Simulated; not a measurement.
# GaN under biaxial strain, [111] free, part 2 of 3

How do the gap, the valleys and the masses of GaN change in a film strained to its substrate, grown along [111]? The cell was relaxed beforehand at this level; its volume lies 0.6 % under that of the starting entry.

DFT r2SCAN, spin-orbit coupling, plane waves, PAW; PAW set soft_1.

So far, gap on the ground-state mesh (eV): step 2 (tighter thresholds) 2.17; step 4 (band edges, strain +0 %) 2.17; step 6 (band edges, strain -0.5 %) 2.20; step 8 (band edges, strain +0.5 %) 2.09.

**10. Band edges, strain -1 %**

The input, input.yaml:

```yaml
crystal:
  lattice:
    - [0.0215740799, 2.2479634857, 2.2479634857]
    - [2.2479634857, 0.0215740799, 2.2479634857]
    - [2.2479634857, 2.2479634857, 0.0215740799]
  atoms:
    - { symbol: Ga, position: [0.0007303822, 0.0007303822, 0.0007303822] }
    - { symbol: "N", position: [0.2492696178, 0.2492696178, 0.2492696178] }
kpoints:
  mp_grid: { grid: [8, 8, 8] }
hamiltonian:
  xc: r2scan
  pseudopotentials: { kind: paw_fr, paw: { folder: soft_1 } }
scf:
  occupations: { method: gaussian, width: 0.01 }
  n_extra_bands: 16
output:
  eigenvalues: true
  eigenstates:
    kpoints:
      - [0.0, 0.0, 0.0]
      - [2.7469e-05, 0.002862196, 0.002862196]
      - [0.002862196, 2.7469e-05, 0.002862196]
      - [0.002862196, 0.002862196, 2.7469e-05]
      - [0.002043302, 0.002043302, 0.004047756]
      - [-0.002004455, 0.002004455, 0.0]
      - [0.002043302, 0.004047756, 0.002043302]
      - [-0.002004455, 0.0, 0.002004455]
      [... 98 more points cut here ...]
basis:
  ecutwfc: 600.0
magnetization:
  noncollinear: true
  spin_orbit: true
checkpoint:
  read: start.run
  write: ck
  compress: false
  write_wavefunctions: false
  write_every: 100000
```

Launch:

```
$ dft run input.yaml --threads 4 --pin off --max-ram 9216MiB --backend cpu --events-out ev --progress --plain --runs-dir out
```

Numbers of over 12 decimals in the logs are rounded to 6 here.

What it wrote:

```text
[...]
Crystal: 2 atoms, lattice volume = 22.392 Å³
Basis set: ecut = 600 eV, 737 PW (Γ), exchange–correlation on 108×108×108 points (64 copies of the dense FFT grid, shifted against one another)
Bands: 34, of which v1, the nominal top of the filled ones, is band 18 counted from 1 (17 counted from 0)
Symmetry: 6 space group operations + 6 with time reversal
[...]
k-point 0: bands = [... 14 lower, 9.7256, 9.7256, 9.7321, 9.7321, 11.9653, 11.9653, 20.5705, 20.5705, ... 12 higher]
  k-point 1: bands = [... 14 lower, 9.4653, 9.4684, 9.5528, 9.5577, 13.1009, 13.1026, 20.1811, 20.1842, ... 12 higher]
  k-point 2: bands = [... 14 lower, 9.0827, 9.0870, 9.1663, 9.1735, 14.3626, 14.3640, 19.3457, 19.3459, ... 12 higher]
  k-point 64: bands = [... 14 lower, 8.7257, 8.7257, 8.7493, 8.7493, 15.1772, 15.1772, 19.2093, 19.2093, ... 12 higher]
[key lines of the parts left out:]
SCF converged after 2 iterations
Magnetization: |M| = 0.0000 μB,  M = (+0.0000, +0.0000, +0.0000) μB
Free energy (F): -4173.877486 eV
Fermi energy:    10.848709 eV
```

Run time: 12 s. Hardware: 4 threads of Intel Xeon at 2.70GHz, shared host; peak memory 0.63 GiB; 46 s of CPU time.

Principal masses from central differences at 0.008 and 0.03 1/Å; none where several bands meet, where no mass tensor could be fitted or where the gap at the point is too small for a parabola; none for the valence maximum, since another band lies close below it and the curvature changes within a few kT or between the two step lengths. Band extrema:

```
      band  point  k1  k2  k3  valleys in the zone  degeneracy  E - E_VBM (eV)  direct gap there (eV)  m1 (m_e)  m2 (m_e)  m3 (m_e)  DOS mass of one valley (m_e)  conductivity mass (m_e)  non-parabolicity (1/eV)
conduction      Γ   0   0   0                    1           2           2.233                  2.233     0.172     0.181     0.181                         0.178                    0.178                        -
   valence      Γ   0   0   0                    1           2               0                  2.233         -         -         -                             -                        -                        -
```

The gap is 2.233 eV, +66 meV against the first member of the series.

**11. Cell, strain +1 %**

The cell differs from the one that the last finished run ended in (α 59.4 → 60.6°, β 59.4 → 60.6°, γ 59.4 → 60.6°; other edges change by under 0.2 %).

input.yaml, the sections that differ from step 10:

```yaml
crystal:
  lattice:
    - [-0.0213373803, 2.2500295893, 2.2500295893]
    - [2.2500295893, -0.0213373803, 2.2500295893]
    - [2.2500295893, 2.2500295893, -0.0213373803]
  atoms:
    - { symbol: Ga, position: [0.0, 0.0, 0.0] }
    - { symbol: "N", position: [0.25, 0.25, 0.25] }
scf:
  occupations: { method: gaussian, width: 0.02 }
output:
  forces: true
  stress: true
  eigenvalues: true
relax:
  adjacent_minimum: "off"
  f_tol: 0.001
  max_steps: 60
# kpoints, hamiltonian, basis, magnetization: as in step 10
# checkpoint: removed
```

What it wrote:

```text
[...]
Crystal: 2 atoms, lattice volume = 23.106 Å³
Basis set: ecut = 600 eV, 749 PW (Γ), exchange–correlation on 108×108×108 points (64 copies of the dense FFT grid, shifted against one another)
Bands: 26, of which v1, the nominal top of the filled ones, is band 18 counted from 1 (17 counted from 0)
[...]
k-point 64: bands = [... 14 lower, 8.1557, 8.1557, 8.1802, 8.1802, 14.1963, 14.1963, 18.6683, 18.6683, ... 4 higher]
--- Relaxed structure (5 steps of the walk, 5 accepted, 0 SCFs on fresh bases) ---
  F+E_penalty+E_count = -4173.87778186 eV   max|allowed force component| = 9.652e-5 eV/Å
  atoms:
    - { symbol: Ga, position: [-0.000665639, -0.000665639, -0.000665639] }
    - { symbol: N, position: [0.250666, 0.250666, 0.250666] }
[key lines of the parts left out:]
SCF converged after 2 iterations
Magnetization: |M| = 0.0000 μB,  M = (+0.0000, +0.0000, +0.0000) μB
Free energy (F): -4173.877782 eV
Fermi energy:    10.276234 eV
P = ⅓ Tr σ = -2.9593 GPa (-29.593 kbar)
```

The job ended after 34 s (4 threads; peak memory 0.65 GiB).

With a free strain of -0.42 %, built into this cell, the stress on the free axis is gone.

**12. Band edges, strain +1 %**

The input, input.yaml:

```yaml
crystal:
  lattice:
    - [-0.0213373803, 2.2500295893, 2.2500295893]
    - [2.2500295893, -0.0213373803, 2.2500295893]
    - [2.2500295893, 2.2500295893, -0.0213373803]
  atoms:
    - { symbol: Ga, position: [-0.0006656389, -0.0006656389, -0.0006656389] }
    - { symbol: "N", position: [0.2506656389, 0.2506656389, 0.2506656389] }
kpoints:
  mp_grid: { grid: [8, 8, 8] }
hamiltonian:
  xc: r2scan
  pseudopotentials: { kind: paw_fr, paw: { folder: soft_1 } }
scf:
  occupations: { method: gaussian, width: 0.01 }
  n_extra_bands: 16
output:
  eigenvalues: true
  eigenstates:
    kpoints:
      - [0.0, 0.0, 0.0]
      - [-2.7168e-05, 0.002864827, 0.002864827]
      - [0.002864827, -2.7168e-05, 0.002864827]
      - [0.002864827, 0.002864827, -2.7168e-05]
      - [0.002006528, 0.002006528, 0.004051477]
      - [-0.002044949, 0.002044949, 0.0]
      - [0.002006528, 0.004051477, 0.002006528]
      - [-0.002044949, 0.0, 0.002044949]
      [... 98 more points cut here ...]
basis:
  ecutwfc: 600.0
magnetization:
  noncollinear: true
  spin_orbit: true
checkpoint:
  read: start.run
  write: ck
  compress: false
  write_wavefunctions: false
  write_every: 100000
```

What it wrote:

```text
[...]
Crystal: 2 atoms, lattice volume = 23.106 Å³
Basis set: ecut = 600 eV, 749 PW (Γ), exchange–correlation on 108×108×108 points (64 copies of the dense FFT grid, shifted against one another)
Bands: 34, of which v1, the nominal top of the filled ones, is band 18 counted from 1 (17 counted from 0)
Symmetry: 6 space group operations + 6 with time reversal
[...]
k-point 0: bands = [... 14 lower, 9.1912, 9.1912, 9.2756, 9.2756, 11.2769, 11.2769, 19.9198, 19.9198, ... 12 higher]
  k-point 1: bands = [... 14 lower, 9.0247, 9.0281, 9.1010, 9.1061, 12.4473, 12.4488, 19.4006, 19.4032, ... 12 higher]
  k-point 2: bands = [... 14 lower, 8.6666, 8.6708, 8.7380, 8.7451, 13.7247, 13.7260, 18.6191, 18.6196, ... 12 higher]
  k-point 64: bands = [... 14 lower, 8.1557, 8.1557, 8.1802, 8.1802, 14.1963, 14.1963, 18.6683, 18.6683, ... 12 higher]
[key lines of the parts left out:]
SCF converged after 2 iterations
Magnetization: |M| = 0.0000 μB,  M = (+0.0000, +0.0000, +0.0000) μB
Free energy (F): -4173.877782 eV
Fermi energy:    10.276235 eV
```

Run time: 12 s. Hardware: 4 threads; peak memory 0.63 GiB.

Principal masses from central differences at 0.008 and 0.03 1/Å; none where several bands meet, where no mass tensor could be fitted or where the gap at the point is too small for a parabola. Band extrema:

```
      band  point  k1  k2  k3  valleys in the zone  degeneracy  E - E_VBM (eV)  direct gap there (eV)  m1 (m_e)  m2 (m_e)  m3 (m_e)  DOS mass of one valley (m_e)  conductivity mass (m_e)  non-parabolicity (1/eV)
conduction      Γ   0   0   0                    1           2           2.001                  2.001     0.162     0.162     0.169                         0.164                    0.164                        -
   valence      Γ   0   0   0                    1           2               0                  2.001     0.144      2.04      2.04                         0.843                    0.378                        -
```

The gap is 2.001 eV, -166 meV against the first member of the series.

**13. Cell, strain -1.5 %**

The cell differs from the one that the last finished run ended in (α 60.6 → 59.0°, β 60.6 → 59.0°, γ 60.6 → 59.0°; other edges change by under 0.2 %).

input.yaml, the sections that differ from step 12:

```yaml
crystal:
  lattice:
    - [0.0324326667, 2.2475776816, 2.2475776816]
    - [2.2475776816, 0.0324326667, 2.2475776816]
    - [2.2475776816, 2.2475776816, 0.0324326667]
  atoms:
    - { symbol: Ga, position: [0.0, 0.0, 0.0] }
    - { symbol: "N", position: [0.25, 0.25, 0.25] }
scf:
  occupations: { method: gaussian, width: 0.02 }
output:
  forces: true
  stress: true
  eigenvalues: true
relax:
  adjacent_minimum: "off"
  f_tol: 0.001
  max_steps: 60
# kpoints, hamiltonian, basis, magnetization: as in step 12
# checkpoint: removed
```

What it wrote:

```text
[...]
Crystal: 2 atoms, lattice volume = 22.216 Å³
Basis set: ecut = 600 eV, 737 PW (Γ), exchange–correlation on 108×108×108 points (64 copies of the dense FFT grid, shifted against one another)
Bands: 26, of which v1, the nominal top of the filled ones, is band 18 counted from 1 (17 counted from 0)
[...]
k-point 64: bands = [... 14 lower, 8.8744, 8.8744, 8.8978, 8.8978, 15.4313, 15.4313, 19.3446, 19.3446, ... 4 higher]
--- Relaxed structure (5 steps of the walk, 5 accepted, 0 SCFs on fresh bases) ---
  F+E_penalty+E_count = -4173.86896268 eV   max|allowed force component| = 7.197e-5 eV/Å
  atoms:
    - { symbol: Ga, position: [0.00111265, 0.00111265, 0.00111265] }
    - { symbol: N, position: [0.248887, 0.248887, 0.248887] }
[key lines of the parts left out:]
SCF converged after 2 iterations
Magnetization: |M| = 0.0000 μB,  M = (+0.0000, +0.0000, +0.0000) μB
Free energy (F): -4173.868963 eV
Fermi energy:    11.003508 eV
P = ⅓ Tr σ = 4.8750 GPa (48.750 kbar)
```

Elapsed: 32 s, on 4 threads; peak memory 0.64 GiB.

With a free strain of +0.66 %, built into this cell, the stress on the free axis is gone.

**14. Band edges, strain -1.5 %**

The input, input.yaml:

```yaml
crystal:
  lattice:
    - [0.0324326667, 2.2475776816, 2.2475776816]
    - [2.2475776816, 0.0324326667, 2.2475776816]
    - [2.2475776816, 2.2475776816, 0.0324326667]
  atoms:
    - { symbol: Ga, position: [0.0011126466, 0.0011126466, 0.0011126466] }
    - { symbol: "N", position: [0.2488873534, 0.2488873534, 0.2488873534] }
kpoints:
  mp_grid: { grid: [8, 8, 8] }
hamiltonian:
  xc: r2scan
  pseudopotentials: { kind: paw_fr, paw: { folder: soft_1 } }
scf:
  occupations: { method: gaussian, width: 0.01 }
  n_extra_bands: 16
output:
  eigenvalues: true
  eigenstates:
    kpoints:
      - [0.0, 0.0, 0.0]
      - [4.1295e-05, 0.002861705, 0.002861705]
      - [0.002861705, 4.1295e-05, 0.002861705]
      - [0.002861705, 0.002861705, 4.1295e-05]
      - [0.002052731, 0.002052731, 0.004047062]
      - [-0.001994331, 0.001994331, 0.0]
      - [0.002052731, 0.004047062, 0.002052731]
      - [-0.001994331, 0.0, 0.001994331]
      [... 98 more points cut here ...]
basis:
  ecutwfc: 600.0
magnetization:
  noncollinear: true
  spin_orbit: true
checkpoint:
  read: start.run
  write: ck
  compress: false
  write_wavefunctions: false
  write_every: 100000
```

What it wrote:

```text
[...]
Crystal: 2 atoms, lattice volume = 22.216 Å³
Basis set: ecut = 600 eV, 737 PW (Γ), exchange–correlation on 108×108×108 points (64 copies of the dense FFT grid, shifted against one another)
Bands: 34, of which v1, the nominal top of the filled ones, is band 18 counted from 1 (17 counted from 0)
Symmetry: 6 space group operations + 6 with time reversal
[...]
k-point 0: bands = [... 14 lower, 9.8673, 9.8673, 9.8737, 9.8737, 12.1333, 12.1333, 20.6639, 20.6639, ... 12 higher]
  k-point 1: bands = [... 14 lower, 9.5564, 9.5593, 9.6913, 9.6961, 13.2597, 13.2622, 20.3764, 20.3814, ... 12 higher]
  k-point 2: bands = [... 14 lower, 9.1686, 9.1731, 9.2978, 9.3048, 14.5177, 14.5198, 19.5306, 19.5308, ... 12 higher]
  k-point 64: bands = [... 14 lower, 8.8744, 8.8744, 8.8978, 8.8978, 15.4313, 15.4313, 19.3446, 19.3446, ... 12 higher]
[key lines of the parts left out:]
SCF converged after 2 iterations
Magnetization: |M| = 0.0000 μB,  M = (+0.0000, +0.0000, +0.0000) μB
Free energy (F): -4173.868963 eV
Fermi energy:    11.003510 eV
```

The job ended after 13 s (4 threads; peak memory 0.62 GiB; 48 s of CPU time).

Principal masses from central differences at 0.008 and 0.03 1/Å; none where several bands meet, where no mass tensor could be fitted or where the gap at the point is too small for a parabola; none for the valence maximum, since another band lies close below it and the curvature changes within a few kT or between the two step lengths. Band extrema:

```
      band  point  k1  k2  k3  valleys in the zone  degeneracy  E - E_VBM (eV)  direct gap there (eV)  m1 (m_e)  m2 (m_e)  m3 (m_e)  DOS mass of one valley (m_e)  conductivity mass (m_e)  non-parabolicity (1/eV)
conduction      Γ   0   0   0                    1           2            2.26                   2.26     0.172     0.186     0.186                         0.181                    0.181                        -
   valence      Γ   0   0   0                    1           2               0                   2.26         -         -         -                             -                        -                        -
```

The gap is 2.260 eV, +92 meV against the first member of the series.

**15. Cell, strain +1.5 %**

The cell differs from the one that the last finished run ended in (α 59.0 → 60.9°, β 59.0 → 60.9°, γ 59.0 → 60.9°; other edges change by under 0.2 %).

input.yaml, the sections that differ from step 14:

```yaml
crystal:
  lattice:
    - [-0.0319514432, 2.2506599173, 2.2506599173]
    - [2.2506599173, -0.0319514432, 2.2506599173]
    - [2.2506599173, 2.2506599173, -0.0319514432]
  atoms:
    - { symbol: Ga, position: [0.0, 0.0, 0.0] }
    - { symbol: "N", position: [0.25, 0.25, 0.25] }
scf:
  occupations: { method: gaussian, width: 0.02 }
output:
  forces: true
  stress: true
  eigenvalues: true
relax:
  adjacent_minimum: "off"
  f_tol: 0.001
  max_steps: 60
# kpoints, hamiltonian, basis, magnetization: as in step 14
# checkpoint: removed
```

What it wrote:

```text
[...]
Crystal: 2 atoms, lattice volume = 23.287 Å³
Basis set: ecut = 600 eV, 761 PW (Γ), exchange–correlation on 108×108×108 points (64 copies of the dense FFT grid, shifted against one another)
Bands: 26, of which v1, the nominal top of the filled ones, is band 18 counted from 1 (17 counted from 0)
[...]
k-point 64: bands = [... 14 lower, 8.0191, 8.0191, 8.0438, 8.0438, 13.9601, 13.9601, 18.5335, 18.5335, ... 4 higher]
--- Relaxed structure (5 steps of the walk, 5 accepted, 0 SCFs on fresh bases) ---
  F+E_penalty+E_count = -4173.86992078 eV   max|allowed force component| = 1.554e-4 eV/Å
  atoms:
    - { symbol: Ga, position: [-0.000976176, -0.000976176, -0.000976176] }
    - { symbol: N, position: [0.250976, 0.250976, 0.250976] }
[key lines of the parts left out:]
SCF converged after 2 iterations
Magnetization: |M| = 0.0000 μB,  M = (+0.0000, +0.0000, +0.0000) μB
Free energy (F): -4173.869921 eV
Fermi energy:    10.143978 eV
P = ⅓ Tr σ = -4.3524 GPa (-43.524 kbar)
```

Elapsed: 36 s, on 4 threads; peak memory 0.66 GiB; 2.1 min of CPU time.

With a free strain of -0.63 %, built into this cell, the stress on the free axis is gone.

**16. Band edges, strain +1.5 %**

The input, input.yaml:

```yaml
crystal:
  lattice:
    - [-0.0319514432, 2.2506599173, 2.2506599173]
    - [2.2506599173, -0.0319514432, 2.2506599173]
    - [2.2506599173, 2.2506599173, -0.0319514432]
  atoms:
    - { symbol: Ga, position: [-0.0009761756, -0.0009761756, -0.0009761756] }
    - { symbol: "N", position: [0.2509761756, 0.2509761756, 0.2509761756] }
kpoints:
  mp_grid: { grid: [8, 8, 8] }
hamiltonian:
  xc: r2scan
  pseudopotentials: { kind: paw_fr, paw: { folder: soft_1 } }
scf:
  occupations: { method: gaussian, width: 0.01 }
  n_extra_bands: 16
output:
  eigenvalues: true
  eigenstates:
    kpoints:
      - [0.0, 0.0, 0.0]
      - [-4.0682e-05, 0.002865629, 0.002865629]
      - [0.002865629, -4.0682e-05, 0.002865629]
      - [0.002865629, 0.002865629, -4.0682e-05]
      - [0.001997539, 0.001997539, 0.004052612]
      - [-0.002055072, 0.002055072, 0.0]
      - [0.001997539, 0.004052612, 0.001997539]
      - [-0.002055072, 0.0, 0.002055072]
      [... 98 more points cut here ...]
basis:
  ecutwfc: 600.0
magnetization:
  noncollinear: true
  spin_orbit: true
checkpoint:
  read: start.run
  write: ck
  compress: false
  write_wavefunctions: false
  write_every: 100000
```

What it wrote:

```text
[...]
Crystal: 2 atoms, lattice volume = 23.287 Å³
Basis set: ecut = 600 eV, 761 PW (Γ), exchange–correlation on 108×108×108 points (64 copies of the dense FFT grid, shifted against one another)
Bands: 34, of which v1, the nominal top of the filled ones, is band 18 counted from 1 (17 counted from 0)
Symmetry: 6 space group operations + 6 with time reversal
[...]
k-point 0: bands = [... 14 lower, 9.0623, 9.0623, 9.1858, 9.1858, 11.1022, 11.1022, 19.7132, 19.7132, ... 12 higher]
  k-point 1: bands = [... 14 lower, 8.8992, 8.9027, 9.0094, 9.0145, 12.2809, 12.2832, 19.2085, 19.2121, ... 12 higher]
  k-point 2: bands = [... 14 lower, 8.5488, 8.5532, 8.6509, 8.6577, 13.5619, 13.5639, 18.4412, 18.4421, ... 12 higher]
  k-point 64: bands = [... 14 lower, 8.0191, 8.0191, 8.0438, 8.0438, 13.9601, 13.9601, 18.5335, 18.5335, ... 12 higher]
[key lines of the parts left out:]
SCF converged after 2 iterations
Magnetization: |M| = 0.0000 μB,  M = (+0.0000, +0.0000, +0.0000) μB
Free energy (F): -4173.869921 eV
Fermi energy:    10.143980 eV
```

Run time: 18 s. Hardware: 4 threads; peak memory 0.63 GiB; 66 s of CPU time.

Principal masses from central differences at 0.008 and 0.03 1/Å; none where several bands meet, where no mass tensor could be fitted or where the gap at the point is too small for a parabola. Band extrema:

```
      band  point  k1  k2  k3  valleys in the zone  degeneracy  E - E_VBM (eV)  direct gap there (eV)  m1 (m_e)  m2 (m_e)  m3 (m_e)  DOS mass of one valley (m_e)  conductivity mass (m_e)  non-parabolicity (1/eV)
conduction      Γ   0   0   0                    1           2           1.916                  1.916     0.157     0.157     0.167                          0.16                     0.16                        -
   valence      Γ   0   0   0                    1           2               0                  1.916     0.143      1.94      1.94                         0.814                    0.373                        -
```

The gap is 1.916 eV, -251 meV against the first member of the series.

(Part 2 of 3 ends here.)

[Launcher and loader lines and one remark on files are left out of these logs.]

[Logs are printed without paths, hosts, clocks, repeated set-up lines and the standing remarks that a program may print on its own settings, such as how far it seeks lower states.]

[Hosts, paths, dates, database ids (printed as entryN), source tags and the programs' standing remarks are cut or masked in the printed files.]
